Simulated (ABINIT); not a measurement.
# SiC (F-43m): G0W0 in ABINIT against the exchange cutoff

Wanted: the cheapest exchange cutoff that holds the gap of SiC (F-43m).

Method: PBE and many-body steps on it, plane waves, in ABINIT 10.8.3.

### 1. The starting structure

The structure is cubic, space group F-43m (No. 216). Conventional cell: a = 4.358 Å, b = 4.358 Å, c = 4.358 Å, α = 90.00°, β = 90.00°, γ = 90.00°. Nearest to Si lie 4 C at 1.89 Å. C has 4 Si at 1.89 Å nearest. Farther neighbours are not listed.

The cell and positions come from the Crystallography Open Database and are kept as given unless a step says otherwise.

### 2. Screening, 6×6×6 mesh, 99 bands, screening to 261.2 eV

This step: ABINIT 10.8.3; RPA screening on PBE, plane waves, norm-conserving pseudopotentials.

The RPA dielectric matrix is built and inverted for each q.

Contents of run.abi:

```
acell 3*1.0 Angstrom
rprim 
  -0.000000000000 2.179000000000 2.179000000000
  2.179000000000 0.000000000000 2.179000000000
  2.179000000000 2.179000000000 -0.000000000000
ntypat 2
znucl 14 6
natom 2
typat 1 2
xred 
  0.000000000000 0.000000000000 0.000000000000
  0.250000000000 0.250000000000 0.250000000000
pp_dirpath "pseudos"
pseudos "Si.upf, C.upf"
ecut 37
ngkpt 6 6 6
nshiftk 1
shiftk 0 0 0
kptopt 1
chksymbreak 0
istwfk *1
occopt 1
irdwfk 1
optdriver 3
nband 99
ecuteps 9.6
inclvkb 2
awtr 1
symchi 1
indata_prefix "in"
outdata_prefix "out"
tmpdata_prefix "tmp"
```

Started as:

```sh
$ OMP_NUM_THREADS=1 mpirun -n 4 abinit run.abi > log
```

Output:

```text
.Version 10.8.3 of ABINIT. v10.8.2 released Aug 2026.

 Symmetries : space group F-4 3 m (#216); Bravais cF (face-center cubic)
[... echo of the input left out ...]
== DATASET  1 ==================================================================
-   mpi_nproc: 4, omp_nthreads: 1 (-1 if OMP is not activated)

--- !DatasetInfo
iteration_state: {dtset: 1, }
dimensions: {natom: 2, nkpt: 16, mband: 99, nsppol: 1, nspinor: 1, nspden: 1, mpw: 1524, }
cutoff_energies: {ecut:  37.0, pawecutdg:  -1.0, }
electrons: {nelect:   8.00000000E+00, charge:   0.00000000E+00, occopt:   1.00000000E+00, tsmear:   1.00000000E-02, }

 SCREENING: Calculation of the susceptibility and dielectric matrices

 Based on a program developped by R.W. Godby, V. Olevano, G. Onida, and L. Reining.
 Incorporated in ABINIT by V. Olevano, G.-M. Rignanese, and M. Torrent.
.Using double precision arithmetic ; gwpc =  8

[... cell and pseudopotentials left out ...]
--------------------------------------------------------------------------------

 ==== K-mesh for the wavefunctions ====
 Number of points in the irreducible wedge :    16
[... list of points left out ...]
 Together with 24 symmetry operations and time-reversal symmetry
 yields   216 points in the full Brillouin Zone.

 ==== Q-mesh for the screening function ====
 Number of points in the irreducible wedge :    16
[... list of points left out ...]
 Together with 24 symmetry operations and time-reversal symmetry
 yields   216 points in the full Brillouin Zone.

 setmesh: FFT mesh size selected  =    24x   24x   24
          total number of points  =        13824

 vcoul_init : cutoff-mode = AUXILIARY_FUNCTION
 q-points for optical limit:   1
     1)      0.000010    0.000020    0.000030

- screening: taking advantage of time-reversal symmetry
- Maximum band index for partially occupied states nbvw = 4
- Remaining bands to be divided among processors   nbcw = 95
- Number of bands treated by each node ~23

 Number of electrons calculated from density =    8.0000; Expected =    8.0000
 average of density, n =  0.057292
 r_s =    1.6092
 omega_plasma =   23.0888 [eV]

 calculating chi0 at frequencies [eV] :
  1    0.000000E+00    0.000000E+00
  2    0.000000E+00    2.308880E+01

--------------------------------------------------------------------------------
  q-point number  1        q = ( 0.000000, 0.000000, 0.000000) [r.l.u.]
--------------------------------------------------------------------------------
[... chi0 elements left out ...]
 For q-point:  0.000010 0.000020 0.000030
  dielectric constant =   7.0819
  dielectric constant without local fields =   7.7434

  Average fulfillment of the sum rule on Im[epsilon] for q-point    1 :     91.28  [%]
[... wings left out ...]
  q-point number  2        q = ( 0.166667, 0.000000, 0.000000) [r.l.u.]
--------------------------------------------------------------------------------
[... chi0 elements left out ...]
  Average fulfillment of the sum rule on Im[epsilon] for q-point    2 :     95.93  [%]

 [... 14 further q-points ...]
```

Elapsed: 57 s, on 4 MPI ranks of Intel Xeon 6975P-C (Granite Rapids), shared host; peak memory 0.78 GiB; 3.8 min of CPU time.

Numbers from this step:

| Item | Value |
| --- | --- |
| ε∞ with local fields, on this mesh, along the program's q direction | 7.082 |
| the same without local fields | 7.743 |
| plasma frequency | 23.09 eV |
| plane waves in the screening matrix | 181 |

Local fields lower ε∞ by 9 %.

### 3. 3.7 Ha

This step: G0W0 on PBE, plane waves, norm-conserving pseudopotentials.

run.abi: that of step 2 with these lines changed.

```diff
@@ -23,8 +23,17 @@
 irdwfk 1
-optdriver 3
+optdriver 4
 nband 99
+gwcalctyp 0
+ecutsigx 3.7
+symsigma 1
+nkptgw 2
+kptgw 
+  0.0000000000 0.0000000000 0.0000000000
+  0.5000000000 0.5000000000 0.0000000000
+bdgw 
+  2 8
+  3 6
 ecuteps 9.6
-inclvkb 2
-awtr 1
-symchi 1
+irdscr 1
+ppmodel 1
 indata_prefix "in"
```

Output:

```text
.Version 10.8.3 of ABINIT. v10.8.2 released Aug 2026.

 Symmetries : space group F-4 3 m (#216); Bravais cF (face-center cubic)
[... echo of the input left out ...]
== DATASET  1 ==================================================================
-   mpi_nproc: 4, omp_nthreads: 1 (-1 if OMP is not activated)

--- !DatasetInfo
iteration_state: {dtset: 1, }
dimensions: {natom: 2, nkpt: 16, mband: 99, nsppol: 1, nspinor: 1, nspden: 1, mpw: 1524, }
cutoff_energies: {ecut:  37.0, pawecutdg:  -1.0, }
electrons: {nelect:   8.00000000E+00, charge:   0.00000000E+00, occopt:   1.00000000E+00, tsmear:   1.00000000E-02, }

 SIGMA: Calculation of the GW corrections

 Based on a program developped by R.W. Godby, V. Olevano, G. Onida, and L. Reining.
 Incorporated in ABINIT by V. Olevano, G.-M. Rignanese, and M. Torrent.
.Using double precision arithmetic ; gwpc =  8

[... cell and pseudopotentials left out ...]
--------------------------------------------------------------------------------

 ==== K-mesh for the wavefunctions ====
 Number of points in the irreducible wedge :    16
[... list of points left out ...]
 Together with 24 symmetry operations and time-reversal symmetry
 yields   216 points in the full Brillouin Zone.

 ==== Q-mesh for screening function ====
 Number of points in the irreducible wedge :    16
[... list of points left out ...]
 Together with 24 symmetry operations and time-reversal symmetry
 yields   216 points in the full Brillouin Zone.

 vcoul_init : cutoff-mode = AUXILIARY_FUNCTION
 q-points for optical limit:   1
     1)      0.000010    0.000020    0.000030
 setmesh: FFT mesh size selected  =    24x   24x   24
          total number of points  =        13824

 Number of electrons calculated from density =    8.0000; Expected =    8.0000
 average of density, n =  0.057292
 r_s =    1.6092
 omega_plasma =   23.0888 [eV]

 === KS Band Gaps ===
  >>>> For spin  1
   Minimum direct gap =   4.5530 [eV], located at k-point      :   0.5000  0.5000  0.0000
   Fundamental gap    =   1.3613 [eV], Top of valence bands at :   0.0000  0.0000  0.0000
                                       Bottom of conduction at :   0.5000  0.5000  0.0000
 SIGMA fundamental parameters:
 PLASMON POLE MODEL  1
 number of plane-waves for SigmaX                   59
 number of plane-waves for SigmaC and W             59
 number of plane-waves for wavefunctions          1459
 number of bands                                    99
 number of independent spin polarizations            1
 number of spinorial components                      1
 number of k-points in IBZ                          16
 number of q-points in IBZ                          16
 number of symmetry operations                      24
 number of k-points in BZ                          216
 number of q-points in BZ                          216
 number of frequencies for dSigma/dE                 9
 frequency step for dSigma/dE [eV]                0.25
 number of omega for Sigma on real axis              0
 max omega for Sigma on real axis  [eV]           0.00
 zcut for avoiding poles [eV]                     0.10

 EPSILON^-1 parameters (SCR file):
 dimension of the eps^-1 matrix on file            181
 dimension of the eps^-1 matrix used                59
 number of plane-waves for wavefunctions          1459
 number of bands                                    99
 number of q-points in IBZ                          16
 number of frequencies                               2
 number of real frequencies                          1
 number of imag frequencies                          1

 matrix elements of self-energy operator (all in [eV])

 Perturbative Calculation

--- !SelfEnergy_ee
iteration_state: {dtset: 1, }
kpoint     : [   0.000,    0.000,    0.000, ]
spin       : 1
KS_gap     :    6.223
QP_gap     :    7.025
Delta_QP_KS:    0.802
data: !SigmaeeData |
     Band     E0 <VxcDFT>   SigX SigC(E0)      Z dSigC/dE  Sig(E)    E-E0       E
        2   6.835 -14.930 -17.238   2.064   0.795  -0.258 -15.123  -0.194   6.641
        3   6.835 -14.930 -17.238   2.064   0.795  -0.258 -15.123  -0.194   6.641
        4   6.835 -14.930 -17.238   2.064   0.795  -0.258 -15.123  -0.194   6.641
        5  13.058 -13.213  -7.337  -5.110   0.793  -0.261 -12.605   0.608  13.666
        6  14.146 -11.327  -5.788  -5.068   0.806  -0.241 -10.947   0.380  14.526
        7  14.146 -11.327  -5.788  -5.068   0.806  -0.241 -10.947   0.380  14.526
        8  14.146 -11.327  -5.788  -5.068   0.806  -0.241 -10.947   0.380  14.526

--- !SelfEnergy_ee
iteration_state: {dtset: 1, }
kpoint     : [   0.500,    0.500,    0.000, ]
spin       : 1
KS_gap     :    4.553
QP_gap     :    5.411
Delta_QP_KS:    0.858
data: !SigmaeeData |
     Band     E0 <VxcDFT>   SigX SigC(E0)      Z dSigC/dE  Sig(E)    E-E0       E
        3   3.643 -13.567 -17.242   2.849   0.785  -0.275 -14.215  -0.648   2.996
        4   3.643 -13.567 -17.242   2.849   0.785  -0.275 -14.215  -0.648   2.996
        5   8.196 -10.505  -6.325  -3.924   0.821  -0.219 -10.295   0.211   8.407
        6  11.168 -10.770  -5.910  -4.393   0.823  -0.215 -10.386   0.384  11.552

== END DATASET(S) ==============================================================
================================================================================

 -outvars: echo values of variables after computation  --------
           etotal      0.0000000000E+00
            nband          99
             nkpt          16
          spgroup         216
 [... the other variables as echoed above ...]

 Calculation completed.
```

It took 5.4 s on 4 MPI ranks; peak memory 0.5 GiB; 21 s of CPU time.

This step gave:

```yaml
g0w0_gap_on_the_points_computed: 1.766 eV
starting_gap_on_the_mesh: 1.361 eV
k_of_the_valence_top: 0, 0, 0
k_of_the_conduction_bottom: 0.5, 0.5, 0
z_at_the_valence_top: 0.795
z_at_the_conduction_bottom: 0.821
least_direct_g0w0_gap_on_the_computed_points: 5.411 eV
```

### 4. 7.4 Ha

run.abi: that of step 3 with these lines changed.

```diff
@@ -26,3 +26,3 @@
 gwcalctyp 0
-ecutsigx 3.7
+ecutsigx 7.4
 symsigma 1
```

Output:

```text
.Version 10.8.3 of ABINIT. v10.8.2 released Aug 2026.

 Symmetries : space group F-4 3 m (#216); Bravais cF (face-center cubic)
[... echo of the input left out ...]
== DATASET  1 ==================================================================
-   mpi_nproc: 4, omp_nthreads: 1 (-1 if OMP is not activated)

--- !DatasetInfo
iteration_state: {dtset: 1, }
dimensions: {natom: 2, nkpt: 16, mband: 99, nsppol: 1, nspinor: 1, nspden: 1, mpw: 1524, }
cutoff_energies: {ecut:  37.0, pawecutdg:  -1.0, }
electrons: {nelect:   8.00000000E+00, charge:   0.00000000E+00, occopt:   1.00000000E+00, tsmear:   1.00000000E-02, }

 SIGMA: Calculation of the GW corrections

 Based on a program developped by R.W. Godby, V. Olevano, G. Onida, and L. Reining.
 Incorporated in ABINIT by V. Olevano, G.-M. Rignanese, and M. Torrent.
.Using double precision arithmetic ; gwpc =  8

[... cell and pseudopotentials left out ...]
--------------------------------------------------------------------------------

 ==== K-mesh for the wavefunctions ====
 Number of points in the irreducible wedge :    16
[... list of points left out ...]
 Together with 24 symmetry operations and time-reversal symmetry
 yields   216 points in the full Brillouin Zone.

 ==== Q-mesh for screening function ====
 Number of points in the irreducible wedge :    16
[... list of points left out ...]
 Together with 24 symmetry operations and time-reversal symmetry
 yields   216 points in the full Brillouin Zone.

 vcoul_init : cutoff-mode = AUXILIARY_FUNCTION
 q-points for optical limit:   1
     1)      0.000010    0.000020    0.000030
 setmesh: FFT mesh size selected  =    24x   24x   24
          total number of points  =        13824

 Number of electrons calculated from density =    8.0000; Expected =    8.0000
[...]
number of omega for Sigma on real axis              0
 max omega for Sigma on real axis  [eV]           0.00
 zcut for avoiding poles [eV]                     0.10

 EPSILON^-1 parameters (SCR file):
 dimension of the eps^-1 matrix on file            181
 dimension of the eps^-1 matrix used               137
 number of plane-waves for wavefunctions          1459
 number of bands                                    99
 number of q-points in IBZ                          16
 number of frequencies                               2
 number of real frequencies                          1
 number of imag frequencies                          1

 matrix elements of self-energy operator (all in [eV])

 Perturbative Calculation

--- !SelfEnergy_ee
iteration_state: {dtset: 1, }
kpoint     : [   0.000,    0.000,    0.000, ]
spin       : 1
KS_gap     :    6.223
QP_gap     :    7.082
Delta_QP_KS:    0.859
data: !SigmaeeData |
     Band     E0 <VxcDFT>   SigX SigC(E0)      Z dSigC/dE  Sig(E)    E-E0       E
        2   6.835 -14.930 -17.481   1.934   0.793  -0.262 -15.419  -0.490   6.345
        3   6.835 -14.930 -17.481   1.934   0.793  -0.262 -15.419  -0.490   6.345
        4   6.835 -14.930 -17.481   1.934   0.793  -0.262 -15.419  -0.490   6.345
[...]
--- !SelfEnergy_ee
iteration_state: {dtset: 1, }
kpoint     : [   0.500,    0.500,    0.000, ]
spin       : 1
KS_gap     :    4.553
QP_gap     :    5.543
Delta_QP_KS:    0.990
data: !SigmaeeData |
     Band     E0 <VxcDFT>   SigX SigC(E0)      Z dSigC/dE  Sig(E)    E-E0       E
[...]
5   8.196 -10.505  -6.365  -3.951   0.820  -0.219 -10.350   0.155   8.351
        6  11.168 -10.770  -5.951  -4.421   0.822  -0.216 -10.443   0.327  11.495

== END DATASET(S) ==============================================================
================================================================================

 -outvars: echo values of variables after computation  --------
           etotal      0.0000000000E+00
            nband          99
             nkpt          16
          spgroup         216
 [... the other variables as echoed above ...]

 Calculation completed.
```

It took 9.4 s on 4 MPI ranks; peak memory 0.77 GiB.

Numbers from this step:

| Quantity | Value |
| --- | --- |
| G0W0 gap on the points computed | 2.006 eV |
| starting gap on the mesh | 1.361 eV |
| k of the valence top | 0, 0, 0 |
| k of the conduction bottom | 0.5, 0.5, 0 |
| Z at the valence top | 0.793 |
| Z at the conduction bottom | 0.82 |
| least direct G0W0 gap on the computed points | 5.542 eV |

(Part 1 of 2 ends here.)

[Paths, hosts, dates, memory and timing lines, banners, echoed tables and standing remarks are left out of the program output.]

[Logs are printed without paths, hosts, clocks, repeated set-up lines and the standing remarks that a program may print on its own settings, such as how far it seeks lower states.]

[Runs of the session that timed out or met a known fault of the program may be left out.]

[Hosts, paths, dates, database ids (printed as entryN), source tags and the programs' standing remarks are cut or masked in the printed files.]

[G0W0 gaps are taken among the corrected bands and points alone; a level outside them can change the order at an edge.]

[Where the unnamed code stands beside ABINIT at settings called matched, ABINIT's density can come from a denser mesh and the files from another edition; pairs whose starting gaps differed by over 0.03 eV were left out, so agreement reads better than it is.]
